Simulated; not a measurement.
## Bands by layer and vacuum level of the (001) face of hcp Tl (6-atom slab)

Wanted: the bands by layer, the work function or ionisation potential, and valence spectra of the (001) face of hcp Tl (6-atom slab). Spin–orbit coupling is left out of the bands unless a step names it.

Method: DFT, PBEsol, plane-wave PAW, default files, scalar-relativistic.

Report form: the programs' logs are mostly left out.

### Step 1. Starting point

The structure is hexagonal, space group P6_3/mmc (No. 194). Conventional cell: a = 3.456 Å, b = 3.456 Å, c = 5.525 Å, α = 90.00°, β = 90.00°, γ = 120.00°. Tl has 12 Tl at 3.41 to 3.46 Å nearest.

### Step 2. The crystal that the slab is cut from

The crystal itself, as given and without relaxation, is the reference for what the surface changes.

The input, input.yaml:

```yaml
crystal:
  lattice:
    - [3.456, 0.0, 0.0]
    - [-1.728, 2.9929837955, 0.0]
    - [0.0, 0.0, 5.525]
  atoms:
    - { symbol: Tl, position: [0.6666666667, 0.3333333333, 0.75] }
    - { symbol: Tl, position: [0.3333333333, 0.6666666667, 0.25] }
kpoints:
  mp_grid: { grid: [12, 12, 8] }
scf:
  occupations: { method: fermi_dirac, width: 0.05 }
  n_extra_bands: 12
hamiltonian:
  xc: pbesol
  pseudopotentials: { kind: paw }
output:
  forces: true
  stress: true
  efg: { contact_densities: true }
  dos:
    projected: true
    de: 0.05
    e_range: [-30, 12]
    nscf_kmesh: { grid: [18, 18, 10] }
```

Launch:

```sh
$ dft run input.yaml --threads 4 --pin off --max-ram 10240MiB --backend cpu --events-out ev --progress --plain --runs-dir out
```

The job ended after 3.8 s (4 threads of Intel Xeon Platinum 8375C at 2.90GHz (Ice Lake), shared host; peak memory 0.65 GiB; 13 s of CPU time).

This step gave:

* free energy: -22591.3522 eV
* energy at zero smearing: -22591.3488 eV
* smearing term TS: 0.006928 eV
* Fermi energy: 10.25 eV
* symmetry operations: 24
* pressure: -9.08e-4 GPa
* zero of energy: Fermi level
* share of occupied states in no projected shell: 0.0015 of the occupied states in the window
* DOS at the Fermi level: 0.7528 states/eV/cell

This run's widths, added to any smearing of the DOS itself: Gaussian 0.2 eV, Lorentzian 0.2 eV plus 0.03 an eV of depth. The intensity by binding energy, zero at the Fermi level; values in % of the maximum within 13 eV:

| binding energy (eV) | 21.2 eV | 60 eV | 150 eV | 1486.7 eV | 9251.7 eV |
| --- | --- | --- | --- | --- | --- |
| -1.0 | 2.14 | 0.0815 | 0.0933 | 0.0948 | 0.137 |
| -0.5 | 4.69 | 0.0946 | 0.118 | 0.121 | 0.207 |
| 0.0 | 33.4 | 0.174 | 0.329 | 0.357 | 0.939 |
| 0.5 | 79.4 | 0.307 | 0.617 | 0.694 | 1.94 |
| 1.0 | 98.8 | 0.372 | 0.715 | 0.819 | 2.27 |
| 1.5 | 61.1 | 0.274 | 0.472 | 0.538 | 1.40 |
| 2.0 | 36.6 | 0.217 | 0.332 | 0.373 | 0.880 |
| 2.5 | 13.2 | 0.179 | 0.239 | 0.251 | 0.479 |
| 3.0 | 5.16 | 0.184 | 0.250 | 0.247 | 0.441 |
| 3.5 | 8.28 | 0.224 | 0.428 | 0.406 | 0.955 |
| 4.0 | 31.6 | 0.370 | 1.27 | 1.17 | 3.55 |
| 4.5 | 38.4 | 0.466 | 1.41 | 1.31 | 3.84 |
| 5.0 | 34.2 | 0.505 | 1.24 | 1.17 | 3.17 |
| 5.5 | 36.7 | 0.575 | 1.24 | 1.19 | 3.04 |
| 6.0 | 36.1 | 0.631 | 1.20 | 1.16 | 2.75 |
| 6.5 | 32.9 | 0.686 | 1.14 | 1.11 | 2.41 |
| 7.0 | 30.2 | 0.780 | 1.16 | 1.14 | 2.25 |
| 7.5 | 27.3 | 0.922 | 1.25 | 1.24 | 2.20 |
| 8.0 | 24.1 | 1.14 | 1.43 | 1.42 | 2.26 |
| 8.5 | 20.4 | 1.51 | 1.76 | 1.75 | 2.48 |
| 9.0 | 15.9 | 2.15 | 2.36 | 2.35 | 2.96 |
| 9.5 | 10.6 | 3.43 | 3.60 | 3.58 | 4.05 |
| 10.0 | 4.64 | 6.52 | 6.60 | 6.59 | 6.82 |
| 10.5 | - | 17.4 | 17.4 | 17.4 | 17.5 |
| 11.0 | - | 71.6 | 71.6 | 71.6 | 71.6 |
| 11.5 | - | 96.0 | 96.0 | 96.0 | 96.1 |
| 12.0 | - | 35.2 | 35.2 | 35.2 | 35.3 |
| 12.5 | - | 10.0 | 10.0 | 10.0 | 10.1 |
| 13.0 | - | 4.59 | 4.59 | 4.59 | 4.61 |

Maxima picked by a test of local sharpness, so broad peaks and shoulders can be missing; peaks within 0.45 eV of a curve's cut are left out. Valence peaks, by row:

| photon energy (eV) | binding energy (eV) | height (% of the maximum within 13 eV) | main shell | its share (%) |
| --- | --- | --- | --- | --- |
| 21.2 | 5.7 | 37.24 | Tl 6p | 65.81 |
| 21.2 | 4.3 | 41.74 | Tl 6s | 53.45 |
| 21.2 | 0.95 | 100 | Tl 6p | 95.51 |
| 60 | 11.35 | 100 | Tl 5d | 99.98 |
| 150 | 11.35 | 100 | Tl 5d | 99.9 |
| 1487 | 11.35 | 100 | Tl 5d | 99.89 |
| 9252 | 11.35 | 100 | Tl 5d | 99.62 |
| 9252 | 4.25 | 4.342 | Tl 6s | 85.02 |

The spectra weight each projected shell by its atomic cross section (Dirac–Hartree–Slater) and angular factor, for linear light with the analyser at 30° from the polarisation. Broadening, on top of any smearing of the DOS itself: a Gaussian of 0.2 eV and a Lorentzian of 0.2 eV plus 0.03 times the binding energy (full widths), Fermi edge at 300 K. Curves are cut 10 eV under the photon energy, above any shell that the free atom's threshold puts out of reach, or at the lower edge of the window: 10.2 eV at 21.2 eV, 13.4 eV at 60 eV, 13.4 eV at 150 eV, 13.4 eV at 1486.7 eV and 13.4 eV at 9251.7 eV. Dipole terms alone, which is rough above 3 keV; no background, satellites or final-state effects.

Share of each shell in the spectrum's area (%), by photon energy:

| shell | 21.2 eV | 60 eV | 150 eV | 1486.7 eV | 9251.7 eV |
| --- | --- | --- | --- | --- | --- |
| Tl 6s | 20.6 | 0.1 | 2.6 | 2.3 | 8.1 |
| Tl 6p | 79.4 | 0.3 | 0.6 | 0.9 | 2.7 |
| Tl 5d | 0.0 | 99.6 | 96.8 | 96.8 | 89.2 |

Cross sections used, in Mb an electron:

| shell | 21.2 eV | 60 eV | 150 eV | 1486.7 eV | 9251.7 eV |
| --- | --- | --- | --- | --- | --- |
| Tl 6s | 0.21 | 0.017 | 0.0087 | 4.1e-4 | 1.7e-5 |
| Tl 6p | 0.60 | 0.036 | 0.0040 | 1.9e-4 | 6.4e-6 |
| Tl 5d | - | 2.0 | 0.042 | 0.0032 | 3.7e-5 |

At the Fermi level the DOS is 0.75 states/eV a cell, and on the broadened curves Tl 6p holds 73 % of the total there.

### Step 3. Bands by layer

System of this step: Tl. The cell holds 6 atoms: 6 Tl. Cell: a = 3.456 Å, b = 3.456 Å, c = 29.812 Å, α = 90.0°, β = 90.0°, γ = 120.0°. It derives from Tl. How the cell was made: stoichiometric; both faces alike. Regions: L1, 1 atom (1 Tl); L2, 1 atom (1 Tl); L3, 1 atom (1 Tl); rest, 3 atoms (3 Tl). Vacuum lies along c.

The main run: bands along the zone's path, each state's share in the top and middle regions, the DOS and the planar potential.

The input, input.yaml:

```yaml
crystal:
  lattice:
    - [3.456, 0.0, 0.0]
    - [-1.728, 2.9929837955, 0.0]
    - [0.0, 0.0, 29.8125]
  atoms:
    - { symbol: Tl, position: [0.3333333333, 0.6666666667, 0.730416496] }
    - { symbol: Tl, position: [0.6666666667, 0.3333333333, 0.6376499573] }
    - { symbol: Tl, position: [0.3333333333, 0.6666666667, 0.546331237] }
    - { symbol: Tl, position: [0.6666666667, 0.3333333333, 0.453668763] }
    - { symbol: Tl, position: [0.3333333333, 0.6666666667, 0.3623500427] }
    - { symbol: Tl, position: [0.6666666667, 0.3333333333, 0.269583504] }
kpoints:
  mp_grid: { grid: [12, 12, 1] }
scf:
  occupations: { method: fermi_dirac, width: 0.05 }
  n_extra_bands: 11
hamiltonian:
  xc: pbesol
  pseudopotentials: { kind: paw }
output:
  forces: true
  write_potential: true
  volumetric_format: []
  efg: { contact_densities: true }
  dos:
    projected: true
    de: 0.05
    e_range: [-30, 12]
    method: { smearing: { sigma: 0.15, scheme: gaussian } }
  eigenstates:
    kpoints:
      - [0.33333333, 0.33333333, 0.0]
      - [0.31666667, 0.31666667, 0.0]
      - [0.3, 0.3, 0.0]
      - [0.28333333, 0.28333333, 0.0]
      - [0.26666667, 0.26666667, 0.0]
      - [0.25, 0.25, 0.0]
      # [... 40 more points ...]
      - [0.36666667, 0.26666667, 0.0]
      - [0.35, 0.3, 0.0]
    e_range: [-8.0, 4.0]
    unfold:
      supercell_matrix: [[1, 0, 0], [0, 1, 0], [0, 0, 1]]
      layers:
        axis: 3
        edges: [0.135412, 0.315967, 0.453616, 0.546384, 0.684033, 0.864588]
```

Wall time 9.9 s (4 threads); peak memory 1.1 GiB; 37 s of CPU time.

This step gave:

```
free energy                                    : -67773.5863 eV
energy at zero smearing                        : -67773.5740 eV
smearing term TS                               : 0.02461 eV
Fermi energy                                   : 4.065 eV
symmetry operations                            : 12
share of occupied states in no projected shell : 0.0016 of the occupied states in the window
DOS at the Fermi level                         : 3.177 states/eV/cell
work function, upper face                      : 3.739 eV
work function, lower face                      : 3.739 eV
```

A(k,E), total over k along the path and E. Zero: Fermi level.

Ten even steps from '0' (0.05 eV⁻¹) to '9' (4.96 eV⁻¹), each cell a mean:
```
234442630112222113431121133432
235645510000000001323201135322
445437321000000012333222114434
544364211221112211333310001666
552374100001110000133320012454
754754220000000001243212221267
558742112100000121143221112335
897310110122222101214323333468
432000011000110012002444444664
100000001100000120000344445311
000000000122222100000145542000
000000000000100000000011100000
000000000000000000000000000000
223210000000000000001110001122
984322100000000000022343346799
753221210000000001212257776667
133212112100000122121234444431
013221210122222111212234443100
002322121000000012122331100000
000332211221112211222310000000
000132221011111012123200000000
000013211210001121222000000000
```
Columns: k along the path (Å⁻¹) from 0 to 2.87; rows upwards: E (eV) from -7.7 to 2.76.

A(k,E), top over k along the path and E. Zero: Fermi level.

Ten even steps from '0' (0.01 eV⁻¹) to '9' (0.95 eV⁻¹), each cell a mean:
```
134432621123332213531131234521
135646410000000001333311124321
446437322100000112343221112434
654364212332223322344310001476
552364100012221000134310001355
754743221000000002344211111268
668521113210000132124221123335
664200110233233210112423333466
221000011001110001001343345532
000000001100000110000245544200
000000000011111100000034331000
000000000000000000000001100000
000000000000000000000000000000
222110000000000000000000001122
974211000000000000011233345789
554321100000000000112256776655
123322111000000011022344443311
002331210111111101213333221000
001233122000000012122320000000
000122311221112211223200000000
000023231111221113232100000000
000002222210001222221000000000
```
Columns: k along the path (Å⁻¹) from 0 to 2.87; rows upwards: E (eV) from -7.7 to 2.76.

A(k,E), middle over k along the path and E. Zero: Fermi level.

Ten even steps from '0' (0.01 eV⁻¹) to '9' (0.83 eV⁻¹), each cell a mean:
```
333341640011111004322010132333
235645610000000002412101134222
445427211000000001432222224324
544243101111111111232310001766
452252100000100000113320012553
543665210000000001232223332255
546853101000000011153121112225
899410210111111101224213333468
542100021000000012103433333675
110000001200000120000443345411
000000000122222100000156652000
000000000000100000000011110000
000000000000000000000000000000
224320000000000000001210001122
984223100000000000023342345799
853211220000000001212247887668
243211122100000122111234434431
013321111222222211111234443100
002321111000100011112232110000
000322101211111210123310000000
000132210011111001132200000000
000022221100000111223000000000
```
Columns: k along the path (Å⁻¹) from 0 to 2.87; rows upwards: E (eV) from -7.7 to 2.76.

Peaks of A(k,E) at the labelled points: for each region the eleven nearest the zero at most, each over 6 % of that point's highest, and the highest may be left out; weight and spread sum the levels within three half widths or 0.3 eV, so near peaks share levels. Peaks of the spectral function, the first 40 of 63 rows:

| point | weight on | E (eV) | A (1/eV) | weight near the peak | rms spread of levels (eV) |
| --- | --- | --- | --- | --- | --- |
| K | total | -4.34 | 6.151 | 6 | 0.177 |
| K | total | -1.18 | 2.539 | 4 | 0.227 |
| K | total | -0.72 | 4.978 | 5 | 0.347 |
| K | total | 0.1 | 4.422 | 4 | 0.289 |
| K | total | 0.64 | 2.683 | 5 | 0.487 |
| K | total | 1.22 | 3.99 | 4 | 0.336 |
| K | total | 2.44 | 1.953 | 1 | 0 |
| K | top | -4.16 | 1.116 | 0.987 | 0.154 |
| K | top | -0.72 | 0.692 | 0.715 | 0.339 |
| K | top | 0.1 | 0.97 | 0.959 | 0.3 |
| K | top | 0.64 | 0.632 | 1.081 | 0.473 |
| K | top | 1.22 | 0.761 | 0.829 | 0.353 |
| K | top | 2.44 | 0.202 | 0.082 | 0 |
| K | middle | -4.52 | 1.025 | 0.999 | 0.207 |
| K | middle | -4.14 | 0.845 | 0.999 | 0.207 |
| K | middle | -1.22 | 0.57 | 0.77 | 0.262 |
| K | middle | -0.68 | 0.895 | 0.991 | 0.383 |
| K | middle | -0.14 | 0.58 | 0.831 | 0.331 |
| K | middle | 0.66 | 0.346 | 0.653 | 0.456 |
| K | middle | 1.22 | 0.714 | 0.618 | 0.294 |
| K | middle | 2.44 | 0.426 | 0.234 | 0 |
| Γ | total | -6.86 | 1.638 | 1 | 0 |
| Γ | total | -5.66 | 1.644 | 1 | 0 |
| Γ | total | -2.38 | 1.64 | 1 | 0 |
| Γ | total | -0.94 | 1.652 | 1 | 0 |
| Γ | total | 0.9 | 1.646 | 1 | 0 |
| Γ | total | 2.62 | 1.715 | 1 | 0 |
| Γ | top | -6.88 | 0.331 | 0.204 | 0 |
| Γ | top | -5.66 | 0.194 | 0.115 | 0 |
| Γ | top | -2.38 | 0.257 | 0.154 | 0 |
| Γ | top | -0.94 | 0.439 | 0.268 | 0 |
| Γ | top | 0.9 | 0.453 | 0.277 | 0 |
| Γ | top | 2.62 | 0.447 | 0.267 | 0 |
| Γ | middle | -6.86 | 0.254 | 0.154 | 0 |
| Γ | middle | -5.66 | 0.318 | 0.195 | 0 |
| Γ | middle | -2.38 | 0.289 | 0.178 | 0 |
| Γ | middle | -0.94 | 0.177 | 0.106 | 0 |
| Γ | middle | 0.9 | 0.195 | 0.119 | 0 |
| Γ | middle | 2.62 | 0.176 | 0.107 | 0 |
| M | total | -5.44 | 2.596 | 3 | 0.322 |

The DOS has structure finer than the step of the table below, so its rows give means over 0.5 eV, whole bins alone (the curve runs from -13.8 to 3.12 eV). Peaks (eV: height): total -11.57: 77.3; Tl 5d -11.57: 76.4; Tl 6p -1.18: 3.65, 1.52: 3.71, 2.02: 3.39, 3.02: 3.87; Tl 6s -7.17: 1.26, -6.38: 1.67, -5.38: 2.66, -4.17: 3.69.

DOS against E, zero at the Fermi level; means over each step; values in states/eV/cell:

| E (eV) | total | Tl 5d | Tl 6p | Tl 6s |
| --- | --- | --- | --- | --- |
| -12.5 | 0.00139 | 0.00137 | 4.0e-6 | 7.3e-6 |
| -12.0 | 11.5 | 11.4 | 0.0723 | 0.0866 |
| -11.5 | 70.5 | 69.8 | 0.492 | 0.271 |
| -11.0 | 37.8 | 37.6 | 0.161 | 0.0382 |
| -10.5 | 0.173 | 0.173 | 2.9e-4 | 6.0e-4 |
| -10.0 | 0.181 | 5.1e-4 | 0.0313 | 0.149 |
| -9.5 | 0.610 | 0.00553 | 0.185 | 0.418 |
| -9.0 | 0.888 | 0.0158 | 0.346 | 0.524 |
| -8.5 | 1.12 | 0.0263 | 0.470 | 0.620 |
| -8.0 | 1.43 | 0.0397 | 0.614 | 0.771 |
| -7.5 | 1.39 | 0.0431 | 0.590 | 0.752 |
| -7.0 | 1.78 | 0.0569 | 0.732 | 0.989 |
| -6.5 | 2.09 | 0.0677 | 0.783 | 1.23 |
| -6.0 | 2.19 | 0.0725 | 0.731 | 1.38 |
| -5.5 | 2.95 | 0.0913 | 0.787 | 2.06 |
| -5.0 | 2.47 | 0.0667 | 0.517 | 1.88 |
| -4.5 | 3.55 | 0.0725 | 0.596 | 2.87 |
| -4.0 | 3.14 | 0.0455 | 0.326 | 2.76 |
| -3.5 | 0.218 | 0.00207 | 0.0151 | 0.200 |
| -3.0 | 1.1e-4 | 0 | 1.0e-4 | 1.1e-5 |
| -2.5 | 0.197 | 7.1e-4 | 0.182 | 0.0112 |
| -2.0 | 1.43 | 0.0117 | 1.30 | 0.101 |
| -1.5 | 2.03 | 0.0244 | 1.76 | 0.219 |
| -1.0 | 3.45 | 0.0485 | 2.91 | 0.450 |
| -0.5 | 3.41 | 0.0421 | 2.78 | 0.537 |
| 0.0 | 3.20 | 0.0354 | 2.50 | 0.601 |
| 0.5 | 2.75 | 0.0301 | 2.18 | 0.493 |
| 1.0 | 3.02 | 0.0299 | 2.28 | 0.631 |
| 1.5 | 3.81 | 0.0409 | 3.12 | 0.567 |
| 2.0 | 3.33 | 0.0343 | 2.76 | 0.434 |
| 2.5 | 2.74 | 0.0248 | 2.28 | 0.315 |

This run's widths, added to any smearing of the DOS itself: Gaussian 0.2 eV, Lorentzian 0.1 eV plus 0.03 an eV of depth. The intensity by binding energy, zero at the Fermi level; values in % of the maximum within 13 eV:

| binding energy (eV) | 21.2 eV | 150 eV | 1486.7 eV | 5950 eV |
| --- | --- | --- | --- | --- |
| -1.0 | 1.26 | 0.0672 | 0.0653 | 0.0756 |
| -0.5 | 2.84 | 0.0861 | 0.0798 | 0.0999 |
| 0.0 | 43.3 | 0.443 | 0.323 | 0.585 |
| 0.5 | 97.9 | 0.954 | 0.643 | 1.21 |
| 1.0 | 81.1 | 0.757 | 0.596 | 1.13 |
| 1.5 | 49.7 | 0.502 | 0.380 | 0.678 |
| 2.0 | 36.1 | 0.394 | 0.307 | 0.528 |
| 2.5 | 8.11 | 0.187 | 0.165 | 0.227 |
| 3.0 | 3.08 | 0.176 | 0.165 | 0.214 |
| 3.5 | 6.16 | 0.295 | 0.268 | 0.428 |
| 4.0 | 32.8 | 1.14 | 0.902 | 1.80 |
| 4.5 | 44.6 | 1.52 | 1.07 | 2.03 |
| 5.0 | 38.6 | 1.29 | 0.922 | 1.65 |
| 5.5 | 43.8 | 1.36 | 1.01 | 1.76 |
| 6.0 | 36.5 | 1.14 | 0.893 | 1.47 |
| 6.5 | 34.6 | 1.13 | 0.892 | 1.40 |
| 7.0 | 30.2 | 1.07 | 0.888 | 1.31 |
| 7.5 | 24.7 | 1.05 | 0.929 | 1.29 |
| 8.0 | 23.2 | 1.18 | 1.08 | 1.42 |
| 8.5 | 17.8 | 1.33 | 1.29 | 1.57 |
| 9.0 | 13.1 | 1.68 | 1.72 | 1.96 |
| 9.5 | 8.28 | 2.45 | 2.60 | 2.81 |
| 10.0 | 3.31 | 4.37 | 4.79 | 4.96 |
| 10.5 | - | 11.4 | 13.1 | 13.6 |
| 11.0 | - | 53.5 | 61.6 | 63.6 |
| 11.5 | - | 98.2 | 97.5 | 97.2 |
| 12.0 | - | 35.3 | 34.9 | 34.7 |
| 12.5 | - | 8.42 | 8.44 | 8.44 |
| 13.0 | - | 3.61 | 3.65 | 3.66 |
| 13.5 | - | 2.02 | 2.05 | 2.06 |

Maxima picked by a test of local sharpness, so broad peaks and shoulders can be missing; peaks within 0.45 eV of a curve's cut are left out. Valence peaks, by row:

| photon energy (eV) | binding energy (eV) | height (% of the maximum within 13 eV) | main shell | its share (%) |
| --- | --- | --- | --- | --- |
| 21.2 | 7.85 | 24.79 | Tl 6p | 64.59 |
| 21.2 | 7.1 | 30.77 | Tl 6p | 64.29 |
| 21.2 | 6.3 | 37.8 | Tl 6p | 59.81 |
| 21.2 | 5.4 | 44.73 | Tl 6p | 50.61 |
| 21.2 | 4.5 | 44.67 | Tl 6s | 64.1 |
| 21.2 | 1.85 | 39.14 | Tl 6p | 95.27 |
| 21.2 | 1.2 | 87.55 | Tl 6p | 95.11 |
| 21.2 | 0.55 | 100 | Tl 6p | 94.42 |
| 150 | 11.45 | 100 | Tl 5d | 99.89 |
| 1487 | 11.4 | 100 | Tl 5d | 99.92 |
| 5950 | 11.4 | 100 | Tl 5d | 99.82 |

The planar mean, electrostatic potential oscillates, so the rows of the table below give means over windows of 2.76 Å about each position, cut where the curve ends. Its maxima inside the range that stand out by 2 % of the span (Å: eV): 9.4: 1.36, 12.2: 1.33, 14.9: 1.51, 17.6: 1.33, 20.4: 1.36. Its minima: 8.0: -12.0, 10.7: -11.9, 13.6: -12.0, 16.2: -12.0, 19.1: -11.9, 21.8: -12.0.

From the Fermi level. Table of planar mean, electrostatic potential by z; means over each step:

z (Å), planar mean, electrostatic potential (eV) and a bar from the least value:
```
     1.38        3.7 ##############################
     4.14        3.7 ##############################
     6.90       -2.2 ##########
     9.66       -5.1 
    12.42       -5.3 
    15.18       -5.1 #
    17.94       -5.3 
    20.70       -5.1 
    23.46        0.9 ####################
    26.22        3.7 ##############################
    28.98        3.7 ##############################
```

Sums over each group's atoms; left-over states aren't shared out by site. Site centres, by row:

| group | element | shell | occupied states | centre of occupied part (eV) | centre up to the window's top (eV) |
| --- | --- | --- | --- | --- | --- |
| layer 1 | Tl | 6s | 1.606 | -5.519 | -4.624 |
| layer 1 | Tl | 6p | 1.383 | -3.175 | -0.4341 |
| layer 1 | Tl | 5d | 9.974 | -11.42 | -11.4 |
| layer 2 | Tl | 6s | 1.505 | -5.518 | -4.287 |
| layer 2 | Tl | 6p | 1.527 | -3.684 | -1.354 |
| layer 2 | Tl | 5d | 9.964 | -11.34 | -11.31 |
| layer 3 | Tl | 6s | 1.529 | -5.399 | -4.359 |
| layer 3 | Tl | 6p | 1.49 | -3.749 | -1.275 |
| layer 3 | Tl | 5d | 9.964 | -11.32 | -11.29 |
| other layers | Tl | 6s | 4.64 | -5.479 | -4.424 |
| other layers | Tl | 6p | 4.4 | -3.546 | -0.9902 |
| other layers | Tl | 5d | 29.9 | -11.36 | -11.34 |

The broadened DOS, unweighted empty DOS by E, zero at the Fermi level; read off at these points:

| E (eV) | broadened DOS, unweighted empty DOS (states/eV/cell) |
| --- | --- |
| -0.93 | 2.6e-5 |
| -0.72 | 0.00120 |
| -0.62 | 0.00593 |
| -0.42 | 0.0792 |
| -0.33 | 0.217 |
| -0.12 | 0.938 |
| -0.03 | 1.52 |
| 0.07 | 2.11 |
| 0.17 | 2.58 |
| 0.38 | 2.89 |
| 0.57 | 2.69 |
| 0.68 | 2.64 |
| 0.88 | 2.80 |
| 0.97 | 2.98 |
| 1.18 | 3.42 |
| 1.38 | 3.73 |
| 1.48 | 3.75 |
| 1.68 | 3.52 |
| 1.88 | 3.35 |
| 1.98 | 3.32 |
| 2.17 | 3.08 |
| 2.27 | 2.90 |
| 2.48 | 2.88 |

Recipe: projected DOS times atomic cross section and asymmetry factor (unpolarised light, 54.7° from the beam), occupied states only, Fermi edge at 20 K, a Lorentzian width of 0.1 eV growing by 0.03 eV per eV of binding energy, and a resolution of 0.2 eV. Each atom is damped by exp[−depth/(λ cos θ)], θ = 75° from the normal, λ from the universal curve. Curves are cut 10 eV under the photon energy, above any shell that the free atom's threshold puts out of reach, or at the lower edge of the window: 10.2 eV at 21.2 eV, 13.8 eV at 150 eV, 13.8 eV at 1486.7 eV and 13.8 eV at 5950 eV. Matrix elements of the solid and inelastic losses aren't modelled, nor non-dipole terms, which matter above 3 keV.

How the area divides among the shells (%):

| shell | 21.2 eV | 150 eV | 1486.7 eV | 5950 eV |
| --- | --- | --- | --- | --- |
| Tl 6s | 28.0 | 3.2 | 1.9 | 4.3 |
| Tl 6p | 72.0 | 1.3 | 0.8 | 1.7 |
| Tl 5d | 0.0 | 95.6 | 97.2 | 94.0 |

Cross sections used, in Mb an electron:

| shell | 21.2 eV | 150 eV | 1486.7 eV | 5950 eV |
| --- | --- | --- | --- | --- |
| Tl 6s | 0.21 | 0.0087 | 4.1e-4 | 3.9e-5 |
| Tl 6p | 0.60 | 0.0040 | 1.9e-4 | 1.6e-5 |
| Tl 5d | - | 0.042 | 0.0032 | 1.3e-4 |

[end of part 1 of 2]

[Logs are printed without paths, hosts, clocks, repeated set-up lines and the standing remarks that a program may print on its own settings, such as how far it seeks lower states.]

[Hosts, paths, dates, database ids (printed as entryN), source tags and the programs' standing remarks are cut or masked in the printed files.]

[Maps of the electrostatic potential energy from the program leave out the sawtooth potential of an applied field or a dipole correction, so their vacuum need not be flat; work functions include it.]
